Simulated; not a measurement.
## The substitutional impurity P_F in LiF (Fm-3m) at charge +1

One charge state (+1) of a substitutional impurity in LiF (Fm-3m), run in a cell of 54 host atoms with 1 F taken out and 1 P put in.

Method: plane-wave PAW DFT, PBEsol; relaxation and single points of a defect supercell at fixed charge in a uniform background.

### 1. Starting point

The cell holds 54 atoms: 27 Li, 26 F and 1 P. Its edges and angles: a = 8.499 Å, b = 8.499 Å, c = 8.499 Å, α = 60.0°, β = 60.0°, γ = 60.0°. It derives from LiF (space group Fm-3m). Nearest the centre at fractional (0.500, 0.500, 0.500): P28 at 0.00 Å, Li29 at 2.00 Å, Li35 at 2.00 Å, Li51 at 2.00 Å, Li47 at 2.00 Å, Li45 at 2.00 Å, Li33 at 2.00 Å, F12 at 2.83 Å. The cell carries charge +1.

Screening for the image-charge correction: ε∞ = 2.09, ε0 = 9.46, from a response run on this crystal (DFPT, PBEsol) at that run's own cell.

The cell's shortest repeat is 8.5 Å.

The run is spin-polarised, with the moment locked to 1 μB.

### 2. Relaxing the atoms, PBEsol

Random displacements of about 0.05 Å break the site symmetry at the start, so that the relaxation can reach a distorted minimum if there is one. Forces are taken at one point at (¼, ¼, ¼). The cell holds 1 electron fewer than the neutral one, with a uniform background that keeps it neutral on the whole. The electron count is odd, so at least one spin is unpaired; this run locks the moment at 1 μB.

Input file qp1_M1.relax/input.yaml:

```yaml
crystal:
  lattice:
    - [0.0, 6.00988155, 6.00988155]
    - [6.00988155, 0.0, 6.00988155]
    - [6.00988155, 6.00988155, 0.0]
  atoms:
    - { symbol: Li, position: [0.0, 0.0, 0.0] }
    - { symbol: F, position: [0.16666667, 0.16666667, 0.16666667] }
    - { symbol: Li, position: [0.0, 0.0, 0.33333333] }
    - { symbol: F, position: [0.16666667, 0.16666667, 0.5] }
    - { symbol: Li, position: [0.0, 0.0, 0.66666667] }
    - { symbol: F, position: [0.16666667, 0.16666667, 0.83333333] }
    - { symbol: Li, position: [0.0, 0.33333333, 0.0] }
    - { symbol: F, position: [0.16666667, 0.5, 0.16666667] }
    - { symbol: Li, position: [0.0, 0.33333333, 0.33333333] }
    - { symbol: F, position: [0.16666667, 0.5, 0.5] }
    - { symbol: Li, position: [0.0, 0.33333333, 0.66666667] }
    - { symbol: F, position: [0.16666667, 0.5, 0.83333333] }
    - { symbol: Li, position: [0.0, 0.66666667, 0.0] }
    - { symbol: F, position: [0.16666667, 0.83333333, 0.16666667] }
    - { symbol: Li, position: [0.0, 0.66666667, 0.33333333] }
    - { symbol: F, position: [0.16666667, 0.83333333, 0.5] }
    - { symbol: Li, position: [0.0, 0.66666667, 0.66666667] }
    - { symbol: F, position: [0.16666667, 0.83333333, 0.83333333] }
    - { symbol: Li, position: [0.33333333, 0.0, 0.0] }
    - { symbol: F, position: [0.5, 0.16666667, 0.16666667] }
    - { symbol: Li, position: [0.33333333, 0.0, 0.33333333] }
    - { symbol: F, position: [0.5, 0.16666667, 0.5] }
    - { symbol: Li, position: [0.33333333, 0.0, 0.66666667] }
    - { symbol: F, position: [0.5, 0.16666667, 0.83333333] }
    - { symbol: Li, position: [0.33333333, 0.33333333, 0.0] }
    - { symbol: F, position: [0.5, 0.5, 0.16666667] }
    - { symbol: Li, position: [0.33333333, 0.33333333, 0.33333333] }
    - { symbol: P, position: [0.5, 0.5, 0.5] }
    - { symbol: Li, position: [0.33333333, 0.33333333, 0.66666667] }
    - { symbol: F, position: [0.5, 0.5, 0.83333333] }
    - { symbol: Li, position: [0.33333333, 0.66666667, 0.0] }
    - { symbol: F, position: [0.5, 0.83333333, 0.16666667] }
    - { symbol: Li, position: [0.33333333, 0.66666667, 0.33333333] }
    - { symbol: F, position: [0.5, 0.83333333, 0.5] }
    - { symbol: Li, position: [0.33333333, 0.66666667, 0.66666667] }
    - { symbol: F, position: [0.5, 0.83333333, 0.83333333] }
    - { symbol: Li, position: [0.66666667, 0.0, 0.0] }
    - { symbol: F, position: [0.83333333, 0.16666667, 0.16666667] }
    - { symbol: Li, position: [0.66666667, 0.0, 0.33333333] }
    - { symbol: F, position: [0.83333333, 0.16666667, 0.5] }
    - { symbol: Li, position: [0.66666667, 0.0, 0.66666667] }
    - { symbol: F, position: [0.83333333, 0.16666667, 0.83333333] }
    - { symbol: Li, position: [0.66666667, 0.33333333, 0.0] }
    - { symbol: F, position: [0.83333333, 0.5, 0.16666667] }
    - { symbol: Li, position: [0.66666667, 0.33333333, 0.33333333] }
    - { symbol: F, position: [0.83333333, 0.5, 0.5] }
    - { symbol: Li, position: [0.66666667, 0.33333333, 0.66666667] }
    - { symbol: F, position: [0.83333333, 0.5, 0.83333333] }
    - { symbol: Li, position: [0.66666667, 0.66666667, 0.0] }
    - { symbol: F, position: [0.83333333, 0.83333333, 0.16666667] }
    - { symbol: Li, position: [0.66666667, 0.66666667, 0.33333333] }
    - { symbol: F, position: [0.83333333, 0.83333333, 0.5] }
    - { symbol: Li, position: [0.66666667, 0.66666667, 0.66666667] }
    - { symbol: F, position: [0.83333333, 0.83333333, 0.83333333] }
  host:
    repeats: [3, 3, 3]
    atoms:
      - { symbol: Li, position: [0.0, 0.0, 0.0] }
      - { symbol: F, position: [0.5, 0.5, 0.5] }
total_charge: 1
basis:
  ecutwfc: 420
  xc_grid: 2
hamiltonian:
  xc: pbesol
  pseudopotentials: { kind: paw, paw: { folder: soft_1 }, xc_functional: pbe }
kpoints:
  mp_grid: { grid: [1, 1, 1], shift: [0.25, 0.25, 0.25] }
magnetization:
  spin_polarized: true
  initial_magnetization: 1
  spin_locking: { lock_magnetization: hard }
scf:
  occupations: { method: fixed }
  max_iter: 100
output:
  forces: true
  charged_corrections:
    epsilon: 2.09
    static_epsilon: 9.46
    defect_position: [0.5, 0.5, 0.5]
relax:
  f_tol: 0.02
  max_steps: 80
  random_displacement: { amplitude: 0.05, seed: 642 }
checkpoint:
  write: "../qp1_M1.relax.run"
  compress: false
  write_wavefunctions: true
  write_every: 100000
```

Launch:

```
> dft run input.yaml --threads 4 --pin off --max-ram 7536MiB --backend cpu --events-out ev --progress --plain --runs-dir out
```

Numbers of over 12 decimals in the logs are rounded to 6 here.

The program printed:

```text
[... repeated set-up lines and file paths are left out, and long positions are rounded to six places ...]
Engine: dft, aarch64-unknown-linux-gnu
Pseudopotentials: kind: paw
Pseudopotential: Li, paw, valence charge 3, recommended cutoff 420 eV (normal), soft_1/Li.paw
Pseudopotential: F, paw, valence charge 7, recommended cutoff 420 eV (normal), soft_1/F.paw
Pseudopotential: P, paw, valence charge 5, recommended cutoff 420 eV (normal), soft_1/P.paw
Functional definition: PBEsol
  exchange = pbesol_x
  correlation = pbesol_c
Crystal: 54 atoms, lattice volume = 434.138 Å³
Basis set: ecut = 420 eV, 8441 PW (Γ), exchange–correlation on 120×120×120 points (8 copies of the dense FFT grid, shifted against one another)
Bands: 188, of which v1, the nominal top of the filled ones, is band 134 counted from 1 (133 counted from 0)
Symmetry: 1 space group operations
k-points: 1
Non-local potential: Li, projectors of the file, l = 0: 3, l = 1: 2, l = 2: 1
Non-local potential: F, projectors of the file, l = 0: 2, l = 1: 2, l = 2: 1
Non-local potential: P, projectors of the file, l = 0: 2, l = 1: 2, l = 2: 1
PAW form: soft (Blöchl's): semilocal exchange-correlation on the pseudo side does not see the compensation charge
PAW frozen core: F, regenerated for the run's functional, and the local potential with it (the file was generated under x = pbe(κ = 0.804, μ = 0.219515), c = pbe(β = 0.066725))
PAW frozen core: P, regenerated for the run's functional, and the local potential with it (the file was generated under x = pbe(κ = 0.804, μ = 0.219515), c = pbe(β = 0.066725))
PAW one-centre angular grid: Li, 110 points (default); XC on 64 Gauss nodes
PAW one-centre angular grid: F, 110 points (default); XC on 64 Gauss nodes
PAW one-centre angular grid: P, 110 points (default); XC on 64 Gauss nodes
Initial density: superposition of atomic densities (chi_scale 0.1, normalization cell, long waves kept (reshape's long-wave potential 0.51 eV rms))
Starting moments: Σ|m| = 1 μB on 54 of 54 sites
Initial wavefunctions: pseudopotential atomic-orbital guess
Functional: x = pbesol(κ = 0.804, μ = 0.123457), c = pbesol(β = 0.046)
SCF iter   1: F=—  HF=-27111.318511 eV  |F-HF|=—  |Δ(HF+E_count)|=         —  Δρ=5.06e-2 (↑4.16e-2 ↓5.06e-2)  dr2=6.27e1  dr2_m=3.34e-1  M=1.000 μB ∫|m|=1.025 μB  β_m=0.30  ethr=3.10e-3  ⟨swp⟩=5.0  Hψ=1294  notcnv=0  defer=104
preconditioner: auto → Resta (q_TF=auto, 2.516 Å⁻¹)  ε∞=2.9  [insulator: Δε(μ)=0.020 eV  Ē_g=18.961 eV  n_scr=112 (ndim 8)  ℏωp=26.0 eV  f_vac=0.000  ε∞_Penn≈2.9]
spin=Collinear: Resta preconditioning applied to the charge; magnetization (m = ρ↑ − ρ↓) channel mixes plain (no charge-response kernel on spin).
SCF iter   2: F=—  HF=-27108.331156 eV  |F-HF|=—  |Δ(HF+E_count)|=    2.99e0  Δρ=3.11e-2 (↑2.61e-2 ↓3.11e-2)  dr2=8.38e0  dr2_m=2.19e-1  M=1.000 μB ∫|m|=1.067 μB  β_m=0.31  ethr=3.10e-3  ⟨swp⟩=3.0  Hψ=619  notcnv=0  defer=105
SCF iter   3: F=—  HF=-27108.605236 eV  |F-HF|=—  |Δ(HF+E_count)|=   2.74e-1  Δρ=2.21e-2 (↑1.96e-2 ↓2.21e-2)  dr2=4.78e0  dr2_m=1.21e-1  M=1.000 μB ∫|m|=1.062 μB  β_m=0.41  ethr=3.10e-3  ⟨swp⟩=2.0  Hψ=395  notcnv=0  defer=105
SCF iter   4: F=—  HF=-27109.276532 eV  |F-HF|=—  |Δ(HF+E_count)|=   6.71e-1  Δρ=1.62e-2 (↑1.49e-2 ↓1.62e-2)  dr2=3.00e0  dr2_m=5.55e-2  M=1.000 μB ∫|m|=1.068 μB  β_m=0.45  ethr=1.79e-3  ⟨swp⟩=2.0  Hψ=396  notcnv=0  defer=105
SCF iter   5: F=—  HF=-27109.367808 eV  |F-HF|=—  |Δ(HF+E_count)|=   9.13e-2  Δρ=8.73e-3 (↑8.68e-3 ↓8.73e-3)  dr2=1.23e0  dr2_m=4.91e-3  M=1.000 μB ∫|m|=1.097 μB  β_m=0.56  ethr=1.12e-3  ⟨swp⟩=2.0  Hψ=450  notcnv=0  defer=105
SCF iter   6: F=—  HF=-27109.337772 eV  |F-HF|=—  |Δ(HF+E_count)|=   3.00e-2  Δρ=9.21e-3 (↑9.06e-3 ↓9.21e-3)  dr2=9.36e-1  dr2_m=1.07e-1  M=1.000 μB ∫|m|=1.586 μB  β_m=0.50  ethr=4.61e-4  ⟨swp⟩=2.0  Hψ=421  notcnv=0  defer=105
SCF iter   7: F=—  HF=-27109.423978 eV  |F-HF|=—  |Δ(HF+E_count)|=   8.62e-2  Δρ=6.62e-3 (↑6.37e-3 ↓6.62e-3)  dr2=6.05e-2  dr2_m=1.52e-1  M=1.000 μB ∫|m|=1.885 μB  β_m=0.75  ethr=3.51e-4  ⟨swp⟩=2.0  Hψ=338  notcnv=0  defer=103
SCF iter   8: F=—  HF=-27109.620740 eV  |F-HF|=—  |Δ(HF+E_count)|=   1.97e-1  Δρ=4.14e-3 (↑4.14e-3 ↓3.98e-3)  dr2=6.32e-2  dr2_m=4.95e-2  M=1.000 μB ∫|m|=1.946 μB  β_m=0.87  ethr=2.27e-5  ⟨swp⟩=4.0  Hψ=611  notcnv=0  defer=105
SCF iter   9: F=—  HF=-27109.725126 eV  |F-HF|=—  |Δ(HF+E_count)|=   1.04e-1  Δρ=2.48e-3 (↑2.48e-3 ↓2.43e-3)  dr2=9.63e-2  dr2_m=5.49e-4  M=1.000 μB ∫|m|=2.018 μB  β_m=0.74  ethr=2.27e-5  ⟨swp⟩=4.0  Hψ=779  notcnv=0  defer=105
SCF iter  10: F=—  HF=-27109.717361 eV  |F-HF|=—  |Δ(HF+E_count)|=   7.77e-3  Δρ=2.16e-3 (↑2.16e-3 ↓2.05e-3)  dr2=6.87e-2  dr2_m=1.36e-3  M=1.000 μB ∫|m|=2.012 μB  β_m=0.78  ethr=2.27e-5  ⟨swp⟩=2.0  Hψ=363  notcnv=0  defer=105
SCF iter  11: F=—  HF=-27109.713245 eV  |F-HF|=—  |Δ(HF+E_count)|=   4.12e-3  Δρ=1.71e-3 (↑1.63e-3 ↓1.71e-3)  dr2=4.36e-2  dr2_m=9.88e-4  M=1.000 μB ∫|m|=2.033 μB  β_m=0.88  ethr=2.27e-5  ⟨swp⟩=3.0  Hψ=447  notcnv=0  defer=105
SCF iter  12: F=—  HF=-27109.711664 eV  |F-HF|=—  |Δ(HF+E_count)|=   1.58e-3  Δρ=1.30e-3 (↑1.25e-3 ↓1.30e-3)  dr2=2.68e-2  dr2_m=2.62e-4  M=1.000 μB ∫|m|=2.024 μB  β_m=0.94  ethr=1.63e-5  ⟨swp⟩=2.0  Hψ=443  notcnv=0  defer=105
SCF iter  13: F=—  HF=-27109.708864 eV  |F-HF|=—  |Δ(HF+E_count)|=   2.80e-3  Δρ=9.43e-4 (↑8.40e-4 ↓9.43e-4)  dr2=1.20e-2  dr2_m=3.71e-4  M=1.000 μB ∫|m|=2.021 μB  β_m=0.64  ethr=1.00e-5  ⟨swp⟩=2.0  Hψ=443  notcnv=0  defer=105
SCF iter  14: F=—  HF=-27109.708064 eV  |F-HF|=—  |Δ(HF+E_count)|=   8.01e-4  Δρ=2.08e-4 (↑2.08e-4 ↓1.79e-4)  dr2=6.78e-5  dr2_m=1.29e-4  M=1.000 μB ∫|m|=2.005 μB  β_m=0.99  ethr=4.48e-6  ⟨swp⟩=3.0  Hψ=447  notcnv=0  defer=105
SCF iter  15: F=—  HF=-27109.709062 eV  |F-HF|=—  |Δ(HF+E_count)|=   9.99e-4  Δρ=1.96e-4 (↑1.80e-4 ↓1.96e-4)  dr2=7.54e-5  dr2_m=1.11e-4  M=1.000 μB ∫|m|=2.001 μB  β_m=0.99  ethr=2.54e-8  ⟨swp⟩=3.0  Hψ=805  notcnv=0  defer=105
SCF iter  16: F=—  HF=-27109.709554 eV  |F-HF|=—  |Δ(HF+E_count)|=   4.91e-4  Δρ=1.88e-4 (↑1.88e-4 ↓1.70e-4)  dr2=6.48e-5  dr2_m=1.04e-4  M=1.000 μB ∫|m|=1.997 μB  β_m=0.51  ethr=2.54e-8  ⟨swp⟩=3.0  Hψ=709  notcnv=0  defer=105
SCF iter  17: F=—  HF=-27109.710176 eV  |F-HF|=—  |Δ(HF+E_count)|=   6.23e-4  Δρ=1.59e-4 (↑1.49e-4 ↓1.59e-4)  dr2=1.86e-5  dr2_m=8.84e-5  M=1.000 μB ∫|m|=1.992 μB  β_m=0.52  ethr=2.43e-8  ⟨swp⟩=3.0  Hψ=710  notcnv=0  defer=105
SCF iter  18: F=—  HF=-27109.710960 eV  |F-HF|=—  |Δ(HF+E_count)|=   7.83e-4  Δρ=1.40e-4 (↑1.31e-4 ↓1.40e-4)  dr2=6.87e-6  dr2_m=7.10e-5  M=1.000 μB ∫|m|=1.984 μB  β_m=0.26  ethr=3.75e-9  ⟨swp⟩=6.0  Hψ=1247  notcnv=0
[...]
SCF 1 converged in 30 iterations: F = -27109.713454 eV  dr2 = 6.75e-8
  greatest PAW one-centre occupation: 1.000 electrons in one spin orbital (limit 2), on the Li atom at site 34 (counted from 0), in its partial waves of l = 0
relax step   1: F+E_penalty+E_count = -27109.71345357 eV  Δ(F+E_penalty+E_count) = +0.000e0 eV  max|allowed force component| = 4.396e0 eV/Å  Δτ_max = 0.0000 Å  (30 SCF iters, dr2 threshold 1.00e-5 eV, accepted)
[... the SCF cycles and remarks between the steps are left out from here to the last step ...]
relax step   2: F+E_penalty+E_count = -27112.07662463 eV  Δ(F+E_penalty+E_count) = -2.363e0 eV  max|allowed force component| = 2.578e0 eV/Å  Δτ_max = 0.1386 Å  (6 SCF iters, dr2 threshold 1.00e-4 eV, accepted)
relax step   3: F+E_penalty+E_count = -27113.39682748 eV  Δ(F+E_penalty+E_count) = -1.320e0 eV  max|allowed force component| = 3.942e-1 eV/Å  Δτ_max = 0.2000 Å  (6 SCF iters, dr2 threshold 1.00e-4 eV, accepted)
relax step   4: F+E_penalty+E_count = -27113.36420359 eV  Δ(F+E_penalty+E_count) = +3.262e-2 eV  max|allowed force component| = 1.622e-1 eV/Å  Δτ_max = 0.2000 Å  (13 SCF iters, dr2 threshold 9.71e-6 eV, rejected (line search))
relax step   5: F+E_penalty+E_count = -27113.44600997 eV  Δ(F+E_penalty+E_count) = -4.918e-2 eV  max|allowed force component| = 5.242e-2 eV/Å  Δτ_max = 0.0564 Å  (17 SCF iters, accepted)
relax step   6: F+E_penalty+E_count = -27113.44949399 eV  Δ(F+E_penalty+E_count) = -3.484e-3 eV  max|allowed force component| = 2.021e-2 eV/Å  Δτ_max = 0.0132 Å  (11 SCF iters, accepted)
relax step   7: F+E_penalty+E_count = -27113.44982994 eV  Δ(F+E_penalty+E_count) = -3.359e-4 eV  max|allowed force component| = 1.207e-2 eV/Å  Δτ_max = 0.0072 Å  (10 SCF iters, accepted)
relax step   8: F+E_penalty+E_count = -27113.44996948 eV  Δ(F+E_penalty+E_count) = -1.395e-4 eV  max|allowed force component| = 2.018e-3 eV/Å  Δτ_max = 0.0039 Å  (9 SCF iters, accepted)
SCF iter   1: F=—  HF=-27113.449420 eV  |F-HF|=—  |Δ(HF+E_count)|=         —  Δρ=4.60e-5 (↑4.27e-5 ↓4.60e-5)  dr2=1.74e-5  dr2_m=6.99e-8  M=1.000 μB ∫|m|=2.028 μB  β_m=0.30  ethr=5.91e-8  ⟨swp⟩=4.0  Hψ=652  notcnv=0  defer=104
SCF iter   2: F=—  HF=-27113.449978 eV  |F-HF|=—  |Δ(HF+E_count)|=   5.59e-4  Δρ=3.17e-5 (↑2.90e-5 ↓3.17e-5)  dr2=7.53e-6  dr2_m=3.25e-8  M=1.000 μB ∫|m|=2.028 μB  β_m=0.57  ethr=6.51e-9  ⟨swp⟩=1.0  Hψ=392  notcnv=0  defer=96
SCF iter   3: F=—  HF=-27113.449981 eV  |F-HF|=—  |Δ(HF+E_count)|=   3.00e-6  Δρ=7.34e-6 (↑6.94e-6 ↓7.34e-6)  dr2=5.49e-7  dr2_m=2.21e-9  M=1.000 μB ∫|m|=2.028 μB  β_m=0.58  ethr=2.82e-9  ⟨swp⟩=2.0  Hψ=548  notcnv=0  defer=96
SCF iter   4: F=-27113.449982 eV  HF=-27113.449982 eV  |F-HF|=2.82e-9  |Δ(HF+E_count)|=   6.18e-8  Δρ=2.04e-6 (↑1.69e-6 ↓2.04e-6)  dr2=4.35e-8  dr2_m=5.77e-10  M=1.000 μB ∫|m|=2.028 μB  ethr=3.75e-11  ⟨swp⟩=4.0  Hψ=989  notcnv=0
SCF 9 converged in 4 iterations: F = -27113.449982 eV  dr2 = 4.35e-8
relax step   9: F+E_penalty+E_count = -27113.44998151 eV  Δ(F+E_penalty+E_count) = -1.203e-5 eV  max|allowed force component| = 1.300e-3 eV/Å  Δτ_max = 0.0008 Å  (4 SCF iters, accepted)
NSCF: frozen V_eff on 1 k-points
the band table was solved once a step of the walk had ended and its energy, with any forces and stress, was formed, with the checks that follow a solve (1833 applications of the Hamiltonian). They found nothing against the state; [...]
SCF converged after 4 iterations
Magnetization: 1.0000 μB (134.0000 up, 133.0000 down)
Absolute magnetization: 2.0347 μB (∫|ρ↑−ρ↓|, with the PAW one-centre terms)
Spin contamination: 1.0010 ħ² per cell (⟨S²⟩ above its minimum at these occupations)
Per-site moments (μB) at R_I (Å): [(1.4029953952266829e-5, 0.799307), (-6.896304493644833e-5, 0.822687), (-2.0508238546420045e-5, 0.822468), [... 51 left out ...]
Free energy (F): -27113.449982 eV
Harris-Foulkes:  -27113.449982 eV  (|F-HF|=2.82e-9)
Internal energy: -27113.449982 eV  (E = F + TS)
E sigma→0 (E₀):  -27113.449982 eV
Fermi energy:    4.204877 (↑ 3.997615, ↓ 4.204877) eV
--- Per-component energies (eV) ---
  E_band       = -3028.887728
  E_kinetic    = 5691.246071
  E_local      = -17161.174240  (includes V_loc(G=0)·N_el)
  E_nonlocal   = 1787.486275
  E_hartree    = 5974.836372
  E_xc         = -2306.932815
  E_vxc        = -2948.173340  (∫ρ·V_xc dr)
  E_paw        = -6309.404043  (= ΣΔE_a)
  E_vpaw       = -2347.970206  (= ΣTr[D̂ρ^β])
  E_aug_tail   = 0.025960  (compensation charges beyond the density's cutoff)
  E_ewald      = -14790.683167
  E_core_change = 1.149605  (= ΣΔE_core)
  E_smearing   = -0.000000  (= −TS)
  E_closure    = 0.000000  (closes the sum)
  E_deformation_potential = 16.135177  (in the stress; not in F)
  Σ components = -27113.449982   (vs F -27113.449982, Δ=0.00e0)
--- Forces (eV/Å), atoms counted from 1 ---
  atom   1  Li    -0.00032043     0.00031641    -0.00014899
  atom   2  F     -0.00009674    -0.00075133     0.00025973
  [... 7 atoms left out ...]
  atom  10  F      0.00016223     0.00056898     0.00036452
  [... 13 atoms left out ...]
  atom  24  F      0.00061694     0.00000319    -0.00009402
  [... 3 atoms left out ...]
  atom  28  P     -0.00013534    -0.00042556     0.00000371
  atom  29  Li     0.00098917     0.00018232     0.00042192
  [... 2 atoms left out ...]
  atom  32  F     -0.00030972     0.00017994     0.00023117
  atom  33  Li    -0.00018467    -0.00005478    -0.00047350
  [... 1 atom left out ...]
  atom  35  Li    -0.00023883     0.00076675    -0.00055749
  [... 9 atoms left out ...]
  atom  45  Li     0.00041154    -0.00084800     0.00059065
  [... 1 atom left out ...]
  atom  47  Li    -0.00031291    -0.00085861     0.00003545
  [... 3 atoms left out ...]
  atom  51  Li    -0.00064357     0.00013879    -0.00043151
  [... 3 atoms left out ...]
  max |Σ_I F_I| component: 1.65e-5 eV/Å
--- Charged-cell corrections in eV (Makov–Payne, q = +1.000 e, ε = 9.460) ---
  F (periodic)     = -27113.449982  (uncorrected; the corrections below are reported, never added to it)
  E_corr1          = +0.290309  (monopole, q²α_M/2εL)
  F Makov-Payne    = -27113.159672  (F + E_corr1; no measured alignment; for a localised charge, not one spread in a band: unchecked)
  no potential alignment in this run, which stands beside a crystal: run the host's input off dft write-host-input, and read the two finished runs by dft place-levels (neither reads a slab, a wire or a sheet, whose cell leaves a vacuum)
--- Band table (eV) ---
  k-point 0 ↑: bands = ["-38.9845", "-38.9798", "-38.9786", "-38.9754", [... 180 left out ...] "18.4296", "18.6355", "18.7580", "18.8115"]
  k-point 0 ↓: bands = ["-38.9655", "-38.9600", "-38.9539", "-38.9530", [... 180 left out ...] "18.4494", "18.6409", "18.7896", "18.8585"]
--- Relaxed structure (9 steps of the walk, 8 accepted, 0 SCFs on fresh bases) ---
  F+E_penalty+E_count = -27113.44998151 eV   max|allowed force component| = 1.300e-3 eV/Å
  atoms:
    - { symbol: Li, position: [0.000434, -0.000856, 9.350185394526347e-5] }
    - { symbol: F, position: [0.166852, 0.164691, 0.166496] }
    [... 7 atoms left out ...]
    - { symbol: F, position: [0.164676, 0.498753, 0.500070] }
    [... 13 atoms left out ...]
    - { symbol: F, position: [0.500190, 0.165722, 0.833677] }
    [... 3 atoms left out ...]
    - { symbol: P, position: [0.500451, 0.499116, 0.500117] }
    - { symbol: Li, position: [0.306443, 0.307458, 0.691024] }
    [... 2 atoms left out ...]
    - { symbol: F, position: [0.500683, 0.832562, 0.166497] }
    - { symbol: Li, position: [0.307620, 0.688887, 0.307265] }
    [... 1 atom left out ...]
    - { symbol: Li, position: [0.309377, 0.690889, 0.694014] }
    [... 9 atoms left out ...]
    - { symbol: Li, position: [0.691493, 0.307399, 0.306160] }
    [... 1 atom left out ...]
    - { symbol: Li, position: [0.693279, 0.309436, 0.692938] }
    [... 3 atoms left out ...]
    - { symbol: Li, position: [0.694423, 0.690822, 0.309115] }
    [... 3 atoms left out ...]
```

Run time: 1.9 min. Hardware: 4 threads of Arm Neoverse V1, shared host; peak memory 1.2 GiB.

Step by step:

| step | energy less that of the first step (eV) | largest force component (eV/Å) |
| --- | --- | --- |
| 1 | 0.0000 | 4.3963 |
| 2 | -2.3632 | 2.5779 |
| 3 | -3.6834 | 0.3942 |
| 4 | -3.6508 | 0.1622 |
| 5 | -3.7326 | 0.0524 |
| 6 | -3.7360 | 0.0202 |
| 7 | -3.7364 | 0.0121 |
| 8 | -3.7365 | 0.0020 |
| 9 | -3.7365 | 0.0013 |

Relaxation step 4 was tried and not accepted.

The atoms that moved most (Å, from the sites as typed, ahead of the random displacement, the mean shift of all atoms taken out):

| atom | dx | dy | dz | length |
| --- | --- | --- | --- | --- |
| Li47 | 0.019 | 0.315 | 0.019 | 0.316 |
| Li33 | -0.018 | -0.314 | -0.018 | 0.315 |
| Li29 | -0.004 | -0.018 | -0.315 | 0.315 |
| Li51 | 0.004 | 0.018 | 0.315 | 0.315 |
| Li45 | -0.315 | -0.017 | -0.004 | 0.315 |
| Li35 | 0.315 | 0.017 | 0.004 | 0.315 |
| F6 | 0.000 | 0.000 | -0.066 | 0.066 |
| F38 | -0.066 | -0.001 | 0.000 | 0.066 |

The largest force component ends at 0.0013 eV/Å, within the tolerance of 0.02 eV/Å. The energy fell by 3.74 eV, counted from the randomly displaced start.

Neighbours of P28 at the end:

| atom | distance (Å) |
| --- | --- |
| Li47 | 2.318 |
| Li29 | 2.318 |
| Li35 | 2.318 |
| Li45 | 2.318 |
| Li51 | 2.318 |
| Li33 | 2.318 |
| F24 | 2.834 |
| F40 | 2.835 |
| F32 | 2.835 |
| F16 | 2.835 |
| F22 | 2.851 |
| F34 | 2.851 |
| F12 | 2.852 |
| F44 | 2.852 |
| F30 | 2.855 |
| F46 | 2.855 |

(Continued in part 2 of 2.)

[Logs are printed without paths, hosts, clocks, repeated set-up lines and the standing remarks that a program may print on its own settings, such as how far it seeks lower states.]

[Hosts, paths, dates, database ids (printed as entryN), source tags and the programs' standing remarks are cut or masked in the printed files.]

[A defect's name tells the site on which it was built; relaxed atoms can leave that site.]

[For some hosts the program warned that the k-mesh of the response run may be too coarse for force constants and the static dielectric constant; such warnings are not shown here.]
